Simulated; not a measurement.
# Bands by layer and vacuum level of the (100) face of ZnNi (8-atom slab), part 2 of 2

Wanted: the bands by layer, the work function or ionisation potential, and valence spectra of the (100) face of ZnNi (8-atom slab).

DFT, PBEsol, plane-wave PAW, default files, scalar-relativistic.

So far: The starting structure; Layer-resolved bands, DOS and potential.

## 2. Layer-resolved bands, DOS and potential (continued)

A(k,E), top over k along the path and E. Zero: Fermi level.

Ten even steps from '_' (0.0 eV⁻¹) to '@' (10.0 eV⁻¹), each cell a mean:
```
____________________________________..______....____________
______________________....________..________________________
________________________..::::::..__________________________
______________________________________..______..__..________
__....______________________________..__________..__..______
....__________________....________......____....__....--....
::..........________....::..____........................::--
::........::========------========--------====--::::::::..::
++**********++++++++++====++####++++==++++----==++++++==++++
++++**++==--::::::::----==++==========::..........::--==++++
::::::----============--::::::::::----::::........::----::::
....::........::....::..................::----------......__
__....________________....______________..::----::....__....
..______________________..____________................______
..________________________..________....________......::::..
________________________________......____________________..
____________________________..........______________________
____________......__________........________________________
________________________..........__________________________
::::--::::--==================------::--==========--::::::::
####%%@@@@%%##########%%%%##****##%%@@##**********##%%%%####
======----==--------------========----======================
```
Columns: k along the path (Å⁻¹) from 0 to 4.24 (not evenly spaced); rows upwards: E (eV) from -7.7 to 3.7.

A(k,E), middle over k along the path and E. Zero: Fermi level.

Ten even steps from '0' (0.0 eV⁻¹) to '9' (11.6 eV⁻¹), each cell a mean:
```
000000000000000000000222000000
000000000000000000000111000000
000000000100000000000010000000
000000000000000000000001000000
001000000000000000000000100000
010000000000000000000010011100
210000000001100001111101112222
100000000001110012111111121211
221111222222234454333333322222
665555544445566643332222223345
334553322333333333322211222233
234445555543222233222222223332
111110111112211000112323322111
110000000001101111133333321111
210000000000011111111122222211
100000000000110011111100112222
000000000000011111111000000111
100000000000001122110000000000
010100000000111211000000000000
223223333333344332234444322222
778999999999998888986556788877
987777766776666678888888888889
```
Columns: k along the path (Å⁻¹) from 0 to 4.24 (not evenly spaced); rows upwards: E (eV) from -7.7 to 3.7.

A(k,E), bottom over k along the path and E. Zero: Fermi level.

Ten even steps from '0' (0.0 eV⁻¹) to '9' (11.1 eV⁻¹), each cell a mean:
```
000100000000000000000111100000
001000000000000000000121011000
011000000010000000010010001100
210000000000000000110101000012
001100000001100001100000100000
010011000011111121000010011000
210000111101101101111101112221
100000000000110011111001111111
111001122111233443222332211111
455555444444455532232222222234
345543222223332333333323333443
122233444433221122332111233211
210000000011110000001111111222
110000000010001111111122221111
100000111100011111111111111111
000000000000000011100000000000
000000000000001110000000000000
000000000000000010000000000000
000000000000100000000000000000
222222222222222221122333322222
889998888888877778987666678888
444445544444455554445555554444
```
Columns: k along the path (Å⁻¹) from 0 to 4.24 (not evenly spaced); rows upwards: E (eV) from -7.7 to 3.7.

Peaks of A(k,E) at the labelled points: for each region the eleven nearest the zero at most, each over 6 % of that point's highest, and the highest may be left out; weight and spread sum the levels within three half widths or 0.3 eV, so near peaks share levels. Peaks of the spectral function, the first 40 of 157 rows:

```csv
point,weight on,E (eV),A (1/eV),weight near the peak,rms spread of levels (eV)
X,total,-7.24,44.14,32,0.176
X,total,-5.14,5.225,2,0
X,total,-4.06,10.25,6,0.106
X,total,-3.56,6.248,4,0.216
X,total,-3,6.736,4,0.139
X,total,-2.74,7,4,0.139
X,total,-2.18,11.06,8,0.192
X,total,-1.8,14.14,14,0.305
X,total,-1.2,24.57,20,0.21
X,total,0.18,15.59,10,0.185
X,total,2,4.573,2,0
X,top,-7.2,11.47,7.425,0.162
X,top,-5.14,1.024,0.37,0
X,top,-4.04,2.813,1.46,0.084
X,top,-3.56,1.758,1.22,0.216
X,top,-2.74,1.512,0.568,0.04
X,top,-1.06,8.018,5.518,0.186
X,top,-0.6,6.058,4.249,0.181
X,top,0.18,3.753,3.133,0.208
X,top,0.54,4.055,2.925,0.188
X,middle,-7.28,17.6,11.19,0.161
X,middle,-6.4,3.289,2.124,0.17
X,middle,-5.14,2.534,1.029,0
X,middle,-4.22,3.869,2.302,0.111
X,middle,-3.56,2.125,1.297,0.215
X,middle,-2.74,2.119,0.813,0.113
X,middle,-2.2,4.794,2.585,0.162
X,middle,-1.26,7.896,6.861,0.211
X,middle,0.18,4.504,2.588,0.125
X,bottom,-7.1,13.7,9.365,0.186
X,bottom,-4.06,1.968,0.96,0.081
X,bottom,-3.54,1.151,0.567,0.214
X,bottom,-3.02,4.339,2.462,0.126
X,bottom,-1.8,4.748,3.822,0.259
X,bottom,-1.22,6.373,4.563,0.189
X,bottom,0.16,3.908,2.165,0.096
X,bottom,2,3.9,1.809,0
Γ,total,-7.22,24.31,32,0.298
Γ,total,-6.82,39.35,28,0.172
Γ,total,-5.4,5.183,2,0
```

The DOS has structure finer than the step of the table below, so its rows give means over 0.5 eV, whole bins alone (the curve runs from -11.9 to 3.73 eV). Peaks (eV: height): total -6.97: 45.8, -1.07: 23.2; Zn 3d -6.97: 44.2; Ni 3d -1.07: 21.8; Zn 4s -7.67: 1.03, -5.67: 0.876, -4.67: 0.995, -4.08: 1.06; Ni 4s -7.67: 1.03, -4.67: 0.599, -3.08: 0.777, 0.42: 0.813.

* holds the states left over by the projection beside any projected weight of its own, shared among the starred shells. DOS against E, zero at the Fermi level; means over each step; values in states/eV/cell:

```csv
E (eV),total,Zn 3d,Ni 3d,Zn 4s,Ni 4s,Ni 4p*,Zn 4p*
-11.0,0,0,0,0,0,0,0
-10.5,0.00169,0,0,8.4e-4,8.3e-4,4.0e-6,2.7e-6
-10.0,0.203,6.7e-4,2.9e-4,0.101,0.0996,5.6e-4,3.3e-4
-9.5,0.369,0.00394,9.8e-4,0.186,0.176,0.00138,6.5e-4
-9.0,0.710,0.0246,0.00388,0.354,0.323,0.00357,0.00162
-8.5,0.977,0.108,0.0107,0.462,0.388,0.00573,0.00259
-8.0,3.44,2.06,0.0731,0.731,0.558,0.0127,0.00720
-7.5,24.2,21.9,0.521,0.797,0.810,0.0513,0.0422
-7.0,42.3,40.7,0.692,0.496,0.293,0.0650,0.0568
-6.5,12.5,11.5,0.168,0.470,0.340,0.0225,0.0185
-6.0,1.68,0.609,0.0934,0.560,0.382,0.0177,0.0138
-5.5,1.65,0.339,0.170,0.702,0.393,0.0254,0.0212
-5.0,2.06,0.294,0.315,0.858,0.511,0.0428,0.0386
-4.5,2.21,0.252,0.519,0.903,0.435,0.0538,0.0501
-4.0,2.85,0.260,1.00,0.998,0.438,0.0777,0.0746
-3.5,3.33,0.204,1.60,0.747,0.535,0.123,0.121
-3.0,4.64,0.173,2.90,0.327,0.715,0.261,0.259
-2.5,9.37,0.262,7.52,0.240,0.574,0.389,0.387
-2.0,15.5,0.322,13.6,0.199,0.325,0.540,0.538
-1.5,15.4,0.254,14.1,0.172,0.198,0.385,0.384
-1.0,20.4,0.298,19.1,0.278,0.335,0.228,0.226
-0.5,10.5,0.128,9.21,0.310,0.361,0.223,0.222
0.0,3.69,0.0403,2.25,0.309,0.549,0.273,0.272
0.5,4.00,0.0343,1.80,0.428,0.750,0.493,0.492
1.0,3.02,0.0288,0.934,0.406,0.506,0.573,0.573
1.5,2.40,0.0225,0.547,0.341,0.383,0.553,0.553
2.0,2.10,0.0160,0.347,0.306,0.279,0.576,0.576
2.5,2.54,0.0165,0.313,0.356,0.401,0.726,0.725
3.0,2.22,0.0130,0.239,0.351,0.321,0.648,0.647
```

This run's widths, added to any smearing of the DOS itself: Gaussian 0.1 eV, Lorentzian 0.2 eV plus 0.05 an eV of depth. Table of intensity by binding energy, zero at the Fermi level; values in % of the maximum within 13 eV:

```
binding energy (eV)  21.2 eV  60 eV  1486.7 eV  2984.3 eV  9251.7 eV
               -1.0     2.01   1.91       1.03       1.07       1.65
               -0.5     3.67   3.60       1.79       1.84       2.92
                0.0     14.7   15.0       6.82       7.61       16.2
                0.5     65.5   73.2       27.4       26.5       35.6
                1.0     99.5   93.8       45.0       42.8       45.9
                1.5     73.4   63.7       34.4       33.1       35.5
                2.0     65.0   52.6       31.5       31.2       38.1
                2.5     39.7   30.7       20.3       21.8       38.3
                3.0     19.9   15.4       11.4       14.4       38.9
                3.5     12.2   9.19       8.36       12.3       43.4
                4.0     9.01   6.90       7.35       11.8       46.5
                4.5     7.15   5.63       6.77       11.2       44.7
                5.0     7.01   5.64       7.35       11.6       44.2
                5.5     8.50   6.93       9.25       12.8       40.0
                6.0     15.6   12.9       16.7       19.5       41.2
                6.5     48.5   41.0       51.0       52.0       62.1
                7.0     93.0   74.9       99.4       99.2       98.5
                7.5     62.0   47.5       67.6       69.9       86.3
                8.0     21.1   16.0       23.8       27.1       51.3
                8.5     7.93   6.08       9.28       11.9       31.6
                9.0     4.15   3.20       5.04       7.10       22.4
                9.5     2.56   1.98       3.11       4.47       14.6
               10.0     1.74   1.36       2.05       2.85       8.79
               10.5     1.25  0.985       1.37       1.70       4.16
               11.0    0.952  0.756       1.01       1.19       2.50
               11.5        -  0.602      0.789      0.903       1.77
```

Maxima picked by a test of local sharpness, so broad peaks and shoulders can be missing; peaks within 0.45 eV of a curve's cut are left out. Valence peaks, by row:

```
photon energy (eV)  binding energy (eV)  height (% of the maximum within 13 eV)  main shell  its share (%)
              21.2                    7                                   93.45       Zn 3d          96.42
              21.2                    1                                     100       Ni 3d          97.62
                60                    7                                    75.3       Zn 3d          96.41
                60                  0.8                                     100       Ni 3d           98.7
              1487                 7.05                                     100       Zn 3d          97.13
              1487                 1.05                                   45.29       Ni 3d          94.25
              2984                 7.05                                     100       Zn 3d          93.86
              2984                 1.05                                   43.11       Ni 3d          88.88
              9252                  7.1                                     100       Zn 3d          68.22
              9252                  4.7                                   45.69       Zn 4s          61.64
              9252                 4.05                                   46.66       Zn 4s          63.86
              9252                 2.25                                    40.9       Ni 3d          38.14
              9252                 0.95                                   46.18       Ni 3d          53.63
```

The planar mean, electrostatic potential oscillates, so the rows of the table below give means over windows of 1 Å about each position, cut where the curve ends. Its maxima inside the range that stand out by 2 % of the span (Å: eV): 7.7: -6.51, 9.2: -6.38, 10.2: -7.77, 11.8: -7.00, 12.9: -7.55, 14.5: -6.53, 22.2: 4.39. Its minima: 7.1: -8.92, 8.4: -12.0, 9.8: -9.22, 11.1: -12.2, 12.4: -9.22, 13.6: -12.0, 16.1: -11.9.

From the Fermi level. Table of planar mean, electrostatic potential by z; means over each step:

```
z (Å)  planar mean, electrostatic potential (eV)
    0                                       3.81
    1                                       3.61
    2                                       3.57
    3                                       3.57
    4                                       3.56
    5                                       3.35
    6                                      0.465
    7                                      -7.73
    8                                      -9.17
    9                                      -8.11
   10                                      -8.47
   11                                      -10.7
   12                                      -8.12
   13                                      -8.77
   14                                      -9.46
   15                                      -8.78
   16                                      -10.9
   17                                     -0.322
   18                                       4.05
   19                                       4.36
   20                                       4.38
   21                                       4.39
   22                                       4.37
   23                                       4.12
```

Shapes are the site's partial DOS without matrix elements, which overweights lines from ligand s bands. Intensity against emission energy less the core level's binding energy, zero at the Fermi level; read off at these points; values in % of the unpolarised maximum:

```
emission energy less the core level's binding energy (eV)  Ni L-alpha  Zn L-alpha
                                                  -11.750       0.274        1.64
                                                  -11.500       0.291        1.83
                                                  -11.250       0.311        2.06
                                                  -11.000       0.332        2.34
                                                  -10.750       0.356        2.67
                                                  -10.500       0.384        3.09
                                                  -10.250       0.417        3.61
                                                  -10.000       0.456        4.28
                                                   -9.750       0.502        5.15
                                                   -9.500       0.560        6.32
                                                   -9.250       0.633        7.95
                                                   -9.000       0.730        10.3
                                                   -8.750       0.865        13.8
                                                   -8.500        1.06        19.3
                                                   -8.250        1.37        28.0
                                                   -8.000        1.83        41.5
                                                   -7.750        2.45        59.9
                                                   -7.500        3.10        80.1
                                                   -7.250        3.55        95.7
                                                   -7.075        3.64        99.9
                                                   -7.000        3.61        99.2
                                                   -6.750        3.32        88.2
                                                   -6.500        2.93        67.9
                                                   -6.250        2.69        47.4
                                                   -6.000        2.70        32.0
                                                   -5.750        2.93        22.1
                                                   -5.500        3.33        16.0
                                                   -5.250        3.90        12.2
                                                   -5.000        4.66        9.63
                                                   -4.750        5.64        7.89
                                                   -4.500        6.92        6.62
                                                   -4.250        8.59        5.68
                                                   -4.000        10.7        4.95
                                                   -3.750        13.4        4.36
                                                   -3.500        17.0        3.89
                                                   -3.250        21.9        3.51
                                                   -3.000        28.8        3.24
                                                   -2.750        39.0        3.07
                                                   -2.500        53.0        2.98
                                                   -2.250        67.6        2.90
                                                   -2.000        78.2        2.78
                                                   -1.750        85.4        2.62
                                                   -1.500        92.4        2.47
                                                   -1.250        98.8        2.33
                                                   -1.175        99.8        2.29
                                                   -1.000        98.0        2.15
                                                   -0.750        85.0        1.89
                                                   -0.500        63.6        1.58
                                                   -0.250        41.6        1.29
                                                    0.000        24.8        1.06
                                                    0.250        14.4       0.891
                                                    0.500        8.97       0.775
                                                    0.750        6.20       0.694
                                                    1.000        4.63       0.632
                                                    1.250        3.63       0.583
```

Recipe: projected DOS times atomic cross section and asymmetry factor (unpolarised light, 90° from the beam), occupied states only, Fermi edge at 77 K, a Lorentzian width of 0.2 eV growing by 0.05 eV per eV of binding energy, and a resolution of 0.1 eV. Each atom is damped by exp[−depth/(λ cos θ)], θ = 45° from the normal, λ from the universal curve. Curves are cut 10 eV under the photon energy, above any shell that the free atom's threshold puts out of reach, or at the lower edge of the window: 11.2 eV at 21.2 eV, 11.9 eV at 60 eV, 11.9 eV at 1486.7 eV, 11.9 eV at 2984.3 eV and 11.9 eV at 9251.7 eV. A star in tables and legends marks shells that hold the states left over by the projection (2.9 % of the filled ones), a stand-in for orbitals that the files don't project on. Matrix elements of the solid and inelastic losses aren't modelled, nor non-dipole terms, which matter above 3 keV.

How the area divides among the shells (%):

```
shell  21.2 eV  60 eV  1486.7 eV  2984.3 eV  9251.7 eV
Ni 4s      0.6    0.4        2.6        7.7       27.2
Ni 3d     58.3   62.4       35.4       29.5       11.7
Zn 4s      0.3    0.3        3.2        9.8       37.1
Zn 3d     39.6   37.0       58.5       52.3       23.0
```

Regions along c: top from 14.4 to 20.2 Å, middle from 9.8 to 13.4 Å, bottom from 3.0 to 9.1 Å.

The largest force component on a free atom is 0.028 eV/Å, so the atoms are at rest for these settings too. The starting moments died away, so the state found is non-magnetic. At the Fermi level the DOS is 3.56 states/eV a cell, and on the broadened curves Ni 3d holds 57 % of the total there.

## 3. What came out

| Item | Value |
| --- | --- |
| work function | 4.39 eV (other face 3.57 eV) |
| Zn 3d centre of the filled part above −10 eV, from the plotted curve, middle | -6.98 eV |
| Ni 3d centre of the filled part above −10 eV, from the plotted curve, layer 1 | -1.27 eV |
| Ni 3d centre of the filled part above −10 eV, from the plotted curve, middle | -1.90 eV |
| Ni 3d centre of the filled part above −10 eV, from the plotted curve, layer 3 | -1.83 eV |

The Fermi level of the (100) face of ZnNi (8-atom slab) lies 4.39 eV (other face 3.57 eV) below the vacuum. Only the strongest levels a point were stored, too few to count surface states. At 21.2 eV the valence spectrum has its highest listed peaks within 10.8 eV at 1.0 eV (Ni 3d) and 7.0 eV (Zn 3d). At 1486.7 eV the valence spectrum has its highest listed peaks within 11.5 eV at 1.1 eV (Ni 3d) and 7.0 eV (Zn 3d). The shell named is the one with most of the intensity, cross sections included, not always the one with most states there. In the main run, from 1486.7 eV towards hard X-rays the Zn 4s share grows by 34 points, as its cross section falls more slowly with photon energy than those of the shells it gains on. Semilocal functionals put filled localised shells such as Zn 3d too near the top of the filled states. Small or evenly spaced maxima in the DOS and spectra can be ripples of the k-mesh or the slab's few quantum-well levels. The slab's own atoms span 9.2 Å, so bulk bands appear as a few quantum-well levels, and states of the two faces can mix.

Cost of the run (SCF, states at listed k-points and DOS, PBEsol, spin-polarised, ZnNi, 8 atoms, k-mesh 14×12×1, cutoff 420 eV): 96 s of wall time on 8 threads of Arm Neoverse V1, shared host.

[Logs are printed without paths, hosts, clocks, repeated set-up lines and the standing remarks that a program may print on its own settings, such as how far it seeks lower states.]

[Hosts, paths, dates, database ids (printed as entryN), source tags and the programs' standing remarks are cut or masked in the printed files.]

[Maps of the electrostatic potential energy from the program leave out the sawtooth potential of an applied field or a dipole correction, so their vacuum need not be flat; work functions include it.]
